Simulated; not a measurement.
## MoS3 (model structure): convergence and level of theory in optics

Settings are changed, step by step, from a base run on MoS3 (model structure). The cell was made here by substitution or stacking, whether or not such a phase is known. It was built so: All O replaced by S and W replaced by Mo in the Pm-3m structure of WO3.

Method: DFT, PBE, plane-wave PAW, default files, scalar-relativistic, independent-particle optical response without local fields.

**1. The structure**

Symmetry: Pm-3m, No. 221, cubic system. The conventional cell has a = 4.843 Å, b = 4.843 Å, c = 4.843 Å, α = 90.00°, β = 90.00°, γ = 90.00°. Nearest to Mo lie 6 S at 2.42 Å. S has 2 Mo at 2.42 Å nearest. All O replaced by S and W replaced by Mo in the Pm-3m structure of WO3. Farther neighbours and most contacts between anions are not listed.

**2. Relaxation**

Spectra hang on bond lengths, so the cell is first brought to its minimum.

This step: DFT, PBE, plane-wave PAW, default files, scalar-relativistic, relaxation.

input.yaml reads:

```yaml
crystal:
  lattice:
    - [4.84339554, 0.0, 0.0]
    - [0.0, 4.84339554, 0.0]
    - [0.0, 0.0, 4.84339554]
  atoms:
    - { symbol: Mo, position: [0.0, 0.0, 0.0] }
    - { symbol: S, position: [0.5, 0.0, 0.0] }
    - { symbol: S, position: [0.0, 0.5, 0.0] }
    - { symbol: S, position: [0.0, 0.0, 0.5] }
kpoints:
  mp_grid: { grid: [5, 5, 5] }
scf:
  occupations: { method: fermi_dirac, width: 0.05 }
hamiltonian:
  xc: pbe
  pseudopotentials: { kind: paw }
output:
  forces: true
  stress: true
relax:
  f_tol: 0.02
  max_steps: 50
  cell: {}
```

Command:

```sh
> dft run input.yaml --threads 2 --pin off --max-ram 5120MiB --backend cpu --events-out ev --progress --plain --runs-dir out
```

Numbers of over 12 decimals in the logs are rounded to 6 here.

Log:

```text
Engine: dft, aarch64-unknown-linux-gnu
Pseudopotentials: kind: paw
Pseudopotential: Mo, paw, valence charge 14, recommended cutoff 420 eV (normal), Mo.paw
Pseudopotential: S, paw, valence charge 6, recommended cutoff 420 eV (normal), S.paw
Functional definition: PBE
  parameter kappa = 0.804
  parameter beta = 0.066725
  exchange = pbe_x(kappa = kappa, mu = beta*pi^2/3)
[...]
F+E_penalty+E_count = -7662.13628828 eV   max|allowed force component| = 5.391e-30 eV/Å   (the final SCF, on the basis selected at the relaxed cell)
  cell:  # Å, volume = 102.9087 Å³
    - [4.686163, 0, 0]
    - [0, 4.686163, 0]
    - [0, 0, 4.686163]
  atoms:
    - { symbol: Mo, position: [0, 0, 0] }
    - { symbol: S, position: [0.500000, 0, 0] }
    - { symbol: S, position: [0, 0.500000, 0] }
    - { symbol: S, position: [0, 0, 0.500000] }
[key lines of the parts left out:]
SCF converged after 6 iterations
Free energy (F): -7662.136288 eV
Fermi energy:    5.096784 eV
P = ⅓ Tr σ = -0.0094 GPa (-0.094 kbar)
```

It took 3.4 s on 2 threads of Arm Neoverse V2, shared host; peak memory 0.36 GiB.

Relaxation path:

| step | energy less that of the first step (eV) | largest force component (eV/Å) | pressure (GPa) | volume (Å³) |
| --- | --- | --- | --- | --- |
| 1 | 0.0000 | 0.0000 | -6.70 | 113.62 |
| 2 | -0.2345 | 0.0000 | 1.87 | 100.76 |
| 3 | -0.2462 | 0.0000 | -0.33 | 103.30 |
| 4 | -0.2466 | 0.0000 | -0.01 | 102.91 |
| 5* | -0.2460 | 0.0000 | -0.01 | 102.91 |

Relaxation steps marked * repeat the geometry before them on a plane-wave basis chosen anew for their cell, so energy and pressure can jump there.

The run keeps the 48 symmetry operations that it works with, so distortions that break them were not tested.

| conventional cell, symmetrised | before | after | change |
| --- | --- | --- | --- |
| a (Å) | 4.843 | 4.686 | -3.2 % |
| b (Å) | 4.843 | 4.686 | -3.2 % |
| c (Å) | 4.843 | 4.686 | -3.2 % |
| volume (Å³/atom) | 28.40 | 25.73 | -9.4 % |

The relaxation ends with a pressure of -0.01 GPa.

**3. Spectrum**

With the density converged, the vertical transitions are summed over the zone.

This step: DFT, PBE, plane-wave PAW, default files, scalar-relativistic, independent-particle optical response without local fields.

input.yaml reads:

```yaml
crystal:
  lattice:
    - [4.6861627505, 0.0, 0.0]
    - [0.0, 4.6861627505, 0.0]
    - [0.0, 0.0, 4.6861627505]
  atoms:
    - { symbol: Mo, position: [0.0, 0.0, 0.0] }
    - { symbol: S, position: [0.5, 0.0, 0.0] }
    - { symbol: S, position: [0.0, 0.5, 0.0] }
    - { symbol: S, position: [0.0, 0.0, 0.5] }
kpoints:
  mp_grid: { grid: [6, 6, 6] }
scf:
  occupations: { method: fermi_dirac, width: 0.1 }
hamiltonian:
  xc: pbe
  pseudopotentials: { kind: paw }
output:
  optics:
    e_range: [0, 30]
    de: 0.05
    sigma: 0.1
    drude_damping: 0.05
    nscf_kmesh: { grid: [9, 9, 9] }
    bands: auto
```

Log:

```text
[...]
Crystal: 4 atoms, lattice volume = 102.909 Å³
Basis set: ecut = 420 eV, 2007 PW (Γ)
Bands: 20, of which v1, the nominal top of the filled ones, is band 16 counted from 1 (15 counted from 0)
[...]
k-points: 20 of 216
[...]
SCF 1 converged in 8 iterations: F = -7662.203967 eV  dr2 = 1.58e-12
[...]
SCF converged after 8 iterations
Free energy (F): -7662.203967 eV
[...]
Fermi energy:    4.939423 eV
[...]
(head of the table of spectra)
# intraband_term = drude
# n_periodic_directions = 3
# eps1_interband_at_0(xx yy zz xy xz yz) = 101.891607 101.891607 101.891607 -0.000000 0.000000 -0.000000
# eps1_interband_at_0_completed(xx yy zz) = 101.899981 101.899981 101.899981
# k_sum = mesh_cells
# eps2_relative_error = 0.0036
# drude_weight_relative_error = 0.0025
# eps1_interband_at_0_relative_error = 0.0037
# f_sum_interband_n_eff(xx yy zz) = 25.246550 25.246550 25.246550
# f_sum_interband_n_eff_momentum_only(xx yy zz) = 28.278352 28.278352 28.278352
# fermi_ev = 4.920808
# fermi_mp_grid = 9 9 9
# fermi_mp_shift = 0 0 0
# occupation_method = fermi_dirac
# smearing_width_ev = 1e-1
# drude_damping_ev = 5e-2
# drude_plasma_energy_squared_ev2(xx yy zz xy xz yz) = 21.130042 21.130042 21.130042 -0.000000 -0.000000 0.000000
# drude_plasma_energy_ev(xx yy zz) = 4.596743 4.596743 4.596743
# f_sum_intraband_n_eff(xx yy zz) = 1.577022 1.577022 1.577022
# f_sum_n_eff(xx yy zz) = 26.823573 26.823573 26.823573 of n_electrons = 32.000000
```

Run time: 47 s. Hardware: 2 threads; peak memory 1.1 GiB; 92 s of CPU time.

Numbers from this step:

| Quantity | Value |
| --- | --- |
| main peak of the optical conductivity above 1 eV, first axis | 1.302 eV |
| centre of weight of the strongest loss peak in the window | 19.91 eV |
| Drude plasma energy, first axis | 4.597 eV |
| bands summed | 88 |
| spectra valid up to | 37.07 eV |
| program's estimate of the k-sum error in Im epsilon | 0.36 % |
| electrons in the f-sum | 26.82 |

The Im ε, any direction has structure finer than the step of the table below, so its rows give means over 1 eV, whole bins alone (the curve runs from 0.3 to 30 eV). Peaks (eV: height): 1.3: 64.9.

Im ε, any direction against photon energy; means over each step:

| photon energy (eV) | Im ε, any direction |
| --- | --- |
| 1 | 31.3 |
| 2 | 9.43 |
| 3 | 3.49 |
| 4 | 5.39 |
| 5 | 4.12 |
| 6 | 1.77 |
| 7 | 1.41 |
| 8 | 1.73 |
| 9 | 2.89 |
| 10 | 3.39 |
| 11 | 2.70 |
| 12 | 1.94 |
| 13 | 2.69 |
| 14 | 2.62 |
| 15 | 1.98 |
| 16 | 1.19 |
| 17 | 0.611 |
| 18 | 0.409 |
| 19 | 0.272 |
| 20 | 0.237 |
| 21 | 0.196 |
| 22 | 0.158 |
| 23 | 0.170 |
| 24 | 0.142 |
| 25 | 0.114 |
| 26 | 0.124 |
| 27 | 0.0919 |
| 28 | 0.0816 |
| 29 | 0.0751 |

**4. Coarser mesh, 5×5×5**

A change of the response mesh tests the sum over the zone.

input.yaml: that of step 3 with these lines changed.

```diff
@@ -23,3 +23,3 @@
     drude_damping: 0.05
-    nscf_kmesh: { grid: [9, 9, 9] }
+    nscf_kmesh: { grid: [5, 5, 5] }
     bands: auto
```

Log:

```text
[...]
Crystal: 4 atoms, lattice volume = 102.909 Å³
Basis set: ecut = 420 eV, 2007 PW (Γ)
Bands: 20, of which v1, the nominal top of the filled ones, is band 16 counted from 1 (15 counted from 0)
[...]
k-points: 20 of 216
[...]
SCF 1 converged in 8 iterations: F = -7662.203967 eV  dr2 = 1.58e-12
[...]
SCF converged after 8 iterations
Free energy (F): -7662.203967 eV
[...]
Fermi energy:    4.939423 eV
[...]
(head of the table of spectra)
# intraband_term = drude
# n_periodic_directions = 3
[...]
# eps1_interband_at_0_completed(xx yy zz) = 101.943984 101.943984 101.943984
# k_sum = mesh_cells
# eps2_relative_error = 0.0028
# drude_weight_relative_error = 0.0020
# eps1_interband_at_0_relative_error = 0.0037
# f_sum_interband_n_eff(xx yy zz) = 25.275802 25.275802 25.275802
# f_sum_interband_n_eff_momentum_only(xx yy zz) = 28.302651 28.302651 28.302651
# fermi_ev = 4.920807
# fermi_mp_grid = 5 5 5
# fermi_mp_shift = 0 0 0
# occupation_method = fermi_dirac
# smearing_width_ev = 1e-1
# drude_damping_ev = 5e-2
[...]
# drude_plasma_energy_ev(xx yy zz) = 4.595961 4.595961 4.595961
# f_sum_intraband_n_eff(xx yy zz) = 1.576486 1.576486 1.576486
# f_sum_n_eff(xx yy zz) = 26.852288 26.852288 26.852288 of n_electrons = 32.000000
```

Wall time 33 s (2 threads); peak memory 0.76 GiB; 65 s of CPU time.

Read-outs, printed or worked out from the files:

```
Drude plasma energy, first axis                     : 4.596 eV
bands summed                                        : 89
spectra valid up to                                 : 36.10 eV
program's estimate of the k-sum error in Im epsilon : 0.28 %
electrons in the f-sum                              : 26.85
```

The Im ε has structure finer than the step of the table below, so its rows give means over 1 eV, whole bins alone (the curve runs from 0.3 to 30 eV). Peaks (eV: height): base run 1.3: 64.9; coarser mesh, 5×5×5 1.3: 64.9.

The runs together. The Im ε by photon energy; means over each step:

| photon energy (eV) | base run | coarser mesh, 5×5×5 |
| --- | --- | --- |
| 1 | 31.3 | 31.3 |
| 2 | 9.43 | 9.44 |
| 3 | 3.49 | 3.48 |
| 4 | 5.39 | 5.39 |
| 5 | 4.12 | 4.12 |
| 6 | 1.77 | 1.77 |
| 7 | 1.41 | 1.41 |
| 8 | 1.73 | 1.73 |
| 9 | 2.89 | 2.89 |
| 10 | 3.39 | 3.39 |
| 11 | 2.70 | 2.70 |
| 12 | 1.94 | 1.94 |
| 13 | 2.69 | 2.69 |
| 14 | 2.62 | 2.62 |
| 15 | 1.98 | 1.98 |
| 16 | 1.19 | 1.19 |
| 17 | 0.611 | 0.610 |
| 18 | 0.409 | 0.409 |
| 19 | 0.272 | 0.272 |
| 20 | 0.237 | 0.237 |
| 21 | 0.196 | 0.196 |
| 22 | 0.158 | 0.158 |
| 23 | 0.170 | 0.170 |
| 24 | 0.142 | 0.142 |
| 25 | 0.114 | 0.114 |
| 26 | 0.124 | 0.124 |
| 27 | 0.0919 | 0.0920 |
| 28 | 0.0816 | 0.0816 |
| 29 | 0.0751 | 0.0752 |

The conductivity's main peak above 1 eV stays at 1.30 eV, the Drude plasma energy along the first axis stays at 4.60 eV and the centre of weight of the strongest loss peak stays at 19.9 eV, in 71 % of the base run's time.

**5. Another setting tried**

In this try the input is made faulty on purpose, to show what that does.

input.yaml: that of step 4 with these lines changed.

```diff
@@ -14,2 +14,3 @@
   occupations: { method: fermi_dirac, width: 0.1 }
+  max_iter: 60
 hamiltonian:
@@ -23,3 +24,5 @@
     drude_damping: 0.05
-    nscf_kmesh: { grid: [5, 5, 5] }
+    nscf_kmesh: { grid: [9, 9, 9] }
     bands: auto
+basis:
+  ecutwfc: 120
```

Log:

```text
Warning: basis.ecutwfc = 120 eV is below the records' recommended 420 eV, and the density's cutoff is lower with it unless basis.ecutrho_ratio is high enough to keep the records' density cutoff: compare with a run at a higher cutoff
Warning: basis.ecutrho_ratio 4 (ecutrho = 480 eV, dense FFT grid 18×18×18): the grid does not resolve the core-correction charge of S (measure 0.73 e/Å^2.5), Mo (0.20); warned from 0.08. The energy and each atom's force then go with where the atoms sit on the grid: [figures from the program's tests cut] If this deck is also warned that a cutoff or its ratio is below what is recommended, mend that before anything belo [...]
[...]
Crystal: 4 atoms, lattice volume = 102.909 Å³
Basis set: ecut = 120 eV, 305 PW (Γ)
Bands: 20, of which v1, the nominal top of the filled ones, is band 16 counted from 1 (15 counted from 0)
Symmetry: 48 space group operations
[...]
k-points: 20 of 216
[...]
SCF iter   1: F=—  HF=-7621.396343 eV  |F-HF|=—  |Δ(HF+E_count)|=         —  Δρ=1.60e-1  dr2=3.38e1  ethr=1.77e-3  ⟨swp⟩=5.1  Hψ=1804  notcnv=0
[...]
SCF iter  11: F=-7608.498331 eV  HF=-7608.498331 eV  |F-HF|=9.09e-13  |Δ(HF+E_count)|=  4.55e-12  Δρ=1.26e-8  dr2=1.72e-13  ethr=1.00e-12  ⟨swp⟩=4.5  Hψ=1131  notcnv=0
SCF 1 converged in 11 iterations: F = -7608.498331 eV  dr2 = 1.72e-13
[...]
NSCF: frozen V_eff on 35 k-points
output.optics: what the bands over the 88 summed would add to eps1, eps2 and the energy-loss function is held between a lower and an upper bound (2 Lanczos steps). eps1, eps2 and their loss function (loss_summed_bands) are given on every row as the summed bands alone make them. Along an axis, on a row where the two bounds hold the loss function to about 1 % of the greater of itself and 0.5 % of |1/eps|, its cell (loss_completed) is given, with the completed eps1 and eps2 that it is formed of (a cell that is left empty reads nan in the table and null in the record). The two bounds hold it so along every axis on all 600 rows up to 30.000 eV. [rest of the remark cut]
SCF converged after 11 iterations
Free energy (F): -7608.498331 eV
[...]
Internal energy: -7608.377063 eV  (E = F + TS)
E sigma→0 (E₀):  -7608.437697 eV
Entropy (-TS):   -0.121268 eV (-30.317 meV/atom)
Fermi energy:    5.359753 eV
[...]
--- Band table (eV; the first three rows and the last of 20) ---
  k-point 0: bands = [... 12 lower, 3.8304, 4.1651, 4.1651, 4.1651, 4.8574, 4.8574, 4.8574, 6.3398, ... 4 higher]
  k-point 1: bands = [... 12 lower, 3.9217, 4.0955, 4.2301, 4.6377, 4.6377, 5.5368, 5.5368, 6.3225, ... 4 higher]
  k-point 2: bands = [... 12 lower, 3.1108, 3.8931, 3.9436, 4.6866, 4.6866, 6.0048, 6.4507, 6.4507, ... 4 higher]
  k-point 19: bands = [... 12 lower, 0.4711, 5.7122, 5.7122, 5.7122, 7.2205, 7.2205, 7.2205, 10.2965, ... 4 higher]
```

Wall time 27 s (2 threads); peak memory 0.86 GiB.

The column dr2 measures how far the density is from self-consistency, as an energy; F and HF (Harris–Foulkes) agree once it is small.

The run finished. A setting was moved off its sound value on purpose, so it serves as a test and not as the result.

The fault put into the input: a cutoff far too low (basis = {"ecutwfc": 120}).

The cure is to go back to the base run's input.

The conductivity's main peak above 1 eV goes from 1.30 to 1.59 eV, the Drude plasma energy along the first axis goes from 4.60 to 4.47 eV and the centre of weight of the strongest loss peak goes from 19.9 to 20.3 eV, in 57 % of the base run's time.

The Im ε has structure finer than the step of the table below, so its rows give means over 1 eV, whole bins alone (the curve runs from 0.3 to 30 eV). Peaks (eV: height): sound run 1.3: 64.9; this run 1.6: 38.2, 4.5: 8.14.

The runs together. Table of Im ε by photon energy; means over each step:

| photon energy (eV) | sound run | this run |
| --- | --- | --- |
| 1 | 31.3 | 18.0 |
| 2 | 9.43 | 16.3 |
| 3 | 3.49 | 2.90 |
| 4 | 5.39 | 4.13 |
| 5 | 4.12 | 3.73 |
| 6 | 1.77 | 2.05 |
| 7 | 1.41 | 1.67 |
| 8 | 1.73 | 1.50 |
| 9 | 2.89 | 2.30 |
| 10 | 3.39 | 2.96 |
| 11 | 2.70 | 2.54 |
| 12 | 1.94 | 1.92 |
| 13 | 2.69 | 1.89 |
| 14 | 2.62 | 1.85 |
| 15 | 1.98 | 1.75 |
| 16 | 1.19 | 1.57 |
| 17 | 0.611 | 1.10 |
| 18 | 0.409 | 0.514 |
| 19 | 0.272 | 0.356 |
| 20 | 0.237 | 0.270 |
| 21 | 0.196 | 0.216 |
| 22 | 0.158 | 0.150 |
| 23 | 0.170 | 0.135 |
| 24 | 0.142 | 0.144 |
| 25 | 0.114 | 0.119 |
| 26 | 0.124 | 0.0849 |
| 27 | 0.0919 | 0.0858 |
| 28 | 0.0816 | 0.0751 |
| 29 | 0.0751 | 0.0584 |

**6. Functional LDA**

The cell stays as it is, so only the potential changes with the functional.

This step: DFT, LDA, plane-wave PAW, default files, scalar-relativistic, independent-particle optical response without local fields.

input.yaml: that of step 5 with these lines changed.

```diff
@@ -14,5 +14,4 @@
   occupations: { method: fermi_dirac, width: 0.1 }
-  max_iter: 60
 hamiltonian:
-  xc: pbe
+  xc: lda
   pseudopotentials: { kind: paw }
@@ -26,3 +25 @@
     bands: auto
-basis:
-  ecutwfc: 120
```

Log:

```text
[...]
Crystal: 4 atoms, lattice volume = 102.909 Å³
Basis set: ecut = 420 eV, 2007 PW (Γ)
Bands: 20, of which v1, the nominal top of the filled ones, is band 16 counted from 1 (15 counted from 0)
[...]
k-points: 20 of 216
[...]
SCF 1 converged in 9 iterations: F = -7451.387609 eV  dr2 = 2.38e-12
[...]
SCF converged after 9 iterations
Free energy (F): -7451.387609 eV
[...]
Fermi energy:    4.720589 eV
[...]
(head of the table of spectra)
# intraband_term = drude
# n_periodic_directions = 3
[...]
# eps1_interband_at_0_completed(xx yy zz) = 102.118842 102.118842 102.118842
# k_sum = mesh_cells
# eps2_relative_error = 0.0035
# drude_weight_relative_error = 0.0023
# eps1_interband_at_0_relative_error = 0.0037
# f_sum_interband_n_eff(xx yy zz) = 25.149300 25.149300 25.149300
# f_sum_interband_n_eff_momentum_only(xx yy zz) = 28.356815 28.356815 28.356815
# fermi_ev = 4.704722
# fermi_mp_grid = 9 9 9
# fermi_mp_shift = 0 0 0
# occupation_method = fermi_dirac
# smearing_width_ev = 1e-1
# drude_damping_ev = 5e-2
[...]
# drude_plasma_energy_ev(xx yy zz) = 4.676997 4.676997 4.676997
# f_sum_intraband_n_eff(xx yy zz) = 1.632570 1.632570 1.632570
# f_sum_n_eff(xx yy zz) = 26.781870 26.781870 26.781870 of n_electrons = 32.000000
```

Run time: 48 s. Hardware: 2 threads; peak memory 1.1 GiB; 95 s of CPU time.

Read-outs, printed or worked out from the files:

```
main peak of the optical conductivity above 1 eV, first axis : 1.263 eV
centre of weight of the strongest loss peak in the window    : 19.82 eV
Drude plasma energy, first axis                              : 4.677 eV
bands summed                                                 : 88
spectra valid up to                                          : 36.58 eV
program's estimate of the k-sum error in Im epsilon          : 0.35 %
electrons in the f-sum                                       : 26.78
```

[end of part 1 of 2]

[Logs are printed without paths, hosts, clocks, repeated set-up lines and the standing remarks that a program may print on its own settings, such as how far it seeks lower states.]

[Hosts, paths, dates, database ids (printed as entryN), source tags and the programs' standing remarks are cut or masked in the printed files.]
